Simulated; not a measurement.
```cif
data_in
_symmetry_space_group_name_H-M 'I4/mmm'
_symmetry_Int_Tables_number 139
_cell_length_a 3.1724
_cell_length_b 3.1724
_cell_length_c 5.0793
_cell_angle_alpha 90.000
_cell_angle_beta 90.000
_cell_angle_gamma 90.000
_cell_volume 51.12
loop_
_atom_site_label
_atom_site_type_symbol
_atom_site_symmetry_multiplicity
_atom_site_Wyckoff_symbol
_atom_site_fract_x
_atom_site_fract_y
_atom_site_fract_z
_atom_site_occupancy
In1 In 2 a 0.00000 0.00000 0.00000 1
_calc_subject 'In (I4/mmm, 1 atom in the cell): the cell at rest'
_calc_method 'DFT PBEsol, scalar-relativistic, plane waves, PAW; PAW set soft_1'
_calc_program 'unnamed code'
_calc_settings_of_one_run 'cutoff 420 eV, 20×20×20 k-mesh, Methfessel-Paxton occupations, smearing width 0.2 eV, PAW set soft 1'
_calc_cost '3 runs, 48 s in all on 4 threads of Arm Neoverse V1, shared host (the runs of this entry)'
_calc_notes 'The PAW files were made for PBE and serve the other functionals too.'
_calc_space_group_after_relaxation_within_0p01_a 'I4/mmm'
_calc_lattice_constant_a '3.172 Å'
_calc_lattice_constant_b '3.172 Å'
_calc_lattice_constant_c '5.079 Å'
_calc_volume_per_atom '25.6 Å³'
```

[Logs are printed without paths, hosts, clocks, repeated set-up lines and the standing remarks that a program may print on its own settings, such as how far it seeks lower states.]

[Hosts, paths, dates, database ids (printed as entryN), source tags and the programs' standing remarks are cut or masked in the printed files.]
